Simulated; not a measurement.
Entries from a set of simulations; values are calculated unless marked as measured.

```cif
data_licd
_symmetry_space_group_name_H-M 'Fd-3m:1'
_symmetry_Int_Tables_number 227
_cell_length_a 6.6648
_cell_length_b 6.6648
_cell_length_c 6.6648
_cell_angle_alpha 90.000
_cell_angle_beta 90.000
_cell_angle_gamma 90.000
_cell_volume 296.05
loop_
_atom_site_label
_atom_site_type_symbol
_atom_site_symmetry_multiplicity
_atom_site_Wyckoff_symbol
_atom_site_fract_x
_atom_site_fract_y
_atom_site_fract_z
_atom_site_occupancy
Cd1 Cd 8 b 0.00000 0.00000 0.50000 1
Li1 Li 8 a 0.50000 0.00000 0.50000 1
_calc_subject 'LiCd: spectral function in the small cell's zone'
_calc_method 'DFT, LDA, plane-wave PAW, default files, scalar-relativistic'
_calc_program 'unnamed code'
_calc_settings_of_one_run 'cutoff 420 eV, 10×10×10 k-mesh, Fermi-Dirac occupations, smearing width 0.05 eV, photon energies (21.2, 40.8, 1486.7, 2984.3, 5950) eV, gaussian fwhm 0.2 eV, lorentzian fwhm at zero 0.1 eV, sample temperature 300 K, light unpolarised, analyser angle 90 deg from the beam (unpolarised) or the polarisation (linear), emission gaussian fwhm 0.5 eV, DOS k mesh 12×12×12, DOS method tetrahedron, spectral half width 0.2 eV, supercell matrix ([2, 1, 1], [1, 2, 1], [1, 1, 2]), paw'
_calc_cost '2 runs, 3.9 s in all on 4 threads of Intel Xeon Platinum 8375C at 2.90GHz (Ice Lake), shared host (the runs of this entry)'
_calc_notes 'Spin–orbit coupling is left out, which matters for the heavy atoms here.'
_calc_least_gap_of_the_main_run_on_its_meshes_and_path 'under 0.05 eV or none'
_calc_weight_of_the_stored_levels_near_the_edges_6_ev_each_way_at_most_held_by_levels_of_under_half_a_state '24 %, in 1.7 levels a point'
_calc_strongest_listed_peak_within_13_ev_of_the_zero_at_1486p7_ev '9.1 eV binding, mostly Cd 4d'
_calc_strongest_listed_peak_within_13_ev_of_the_zero_at_21p2_ev '9.1 eV binding, mostly Cd 4d'
_calc_cd_4d_centre_of_the_filled_part '-8.57 eV (10.0 states an atom)'
```

[Logs are printed without paths, hosts, clocks, repeated set-up lines and the standing remarks that a program may print on its own settings, such as how far it seeks lower states.]

[Hosts, paths, dates, database ids (printed as entryN), source tags and the programs' standing remarks are cut or masked in the printed files.]

[Maps of the electrostatic potential energy from the program leave out the sawtooth potential of an applied field or a dipole correction, so their vacuum need not be flat; work functions include it.]
